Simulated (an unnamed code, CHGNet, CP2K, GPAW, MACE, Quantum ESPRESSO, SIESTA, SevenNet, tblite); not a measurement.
# Which run comes nearest? BPO4 (I-4) (96 atoms)

The cell holds 96 atoms: 16 B, 16 P and 64 O. Its edges and angles: a = 8.664 Å, b = 8.664 Å, c = 13.280 Å, α = 90.0°, β = 90.0°, γ = 90.0°. It derives from BPO4 (I-4), repeated 2×2×2. BPO4, space group I-4, structure from the Crystallography Open Database, 2 x 2 x 2 conventional cells; every coordinate displaced by a Gaussian of 0.01 Å. Then every atom was moved at random, 0.02 Å r.m.s. a Cartesian component.

Geometry: as built.

The reference, a calculation:

| Property | Result |
| --- | --- |
| method | Kohn-Sham DFT, PBE, SSSP efficiency 1.3.0 pseudopotentials, plane waves (Quantum ESPRESSO 7.5); sssp-pbe-1.3.0-efficiency, cutoffs 60/480 Ry, Γ point |
| r.m.s. force component | 1.295 eV/Å |
| longest force | 7.436 eV/Å |
| pressure | 9.621 GPa |
| gap (highest filled to lowest empty level) | 7.168 eV |
| time | 2 min on 4 MPI ranks of Arm Neoverse V2, shared host |
| CPU time | 8 min |

Runs, in no order:
A. GPAW PBE, LCAO dzp, h 0.18 Å: Kohn-Sham DFT, PBE, PAW, atomic orbitals (dzp)
B. SIESTA PBE, SZ, shift 0.02 Ry, mesh 500 Ry: Kohn-Sham DFT, PBE, PseudoDojo 0.4.1 norm-conserving pseudopotentials (converted to PSML), numerical atomic orbitals (SZ), diagonalisation
C. tblite GFN1-xTB: GFN1-xTB tight binding, diagonalisation
D. CP2K PBE, DZVP-MOLOPT-SR, 600/50 Ry, OT CG: Kohn-Sham DFT, PBE, GTH-PBE pseudopotentials, Gaussian and plane waves, DZVP-MOLOPT-SR-GTH, orbital transformation

The database entry behind the starting cell is an old determination (1934), so it need not match the best structure at ambient conditions.

**Question.** Rank the runs by how far their forces lie from the reference's, least first.

D, C, A, B.

```csv
run,"Δ force, r.m.s. (meV/Å)",share of r.m.s. force (%)
"D. CP2K PBE, DZVP-MOLOPT-SR, 600/50 Ry, OT CG",144,11.1
C. tblite GFN1-xTB,260,20.1
"A. GPAW PBE, LCAO dzp, h 0.18 Å",466,36.0
"B. SIESTA PBE, SZ, shift 0.02 Ry, mesh 500 Ry",2090,161
```

Periodic xTB results under one method name differ between programs and library versions. The published positions, changed by the recipe (random displacements or longer bonds to H), lie far from the minimum at this level of theory. The electronic-structure runs sample only Γ, in a cell whose shortest periodic width is 9 Å.

[Logs are printed without paths, hosts, clocks, repeated set-up lines and the standing remarks that a program may print on its own settings, such as how far it seeks lower states.]

[Hosts, paths, dates, database ids (printed as entryN), source tags and the programs' standing remarks are cut or masked in the printed files.]
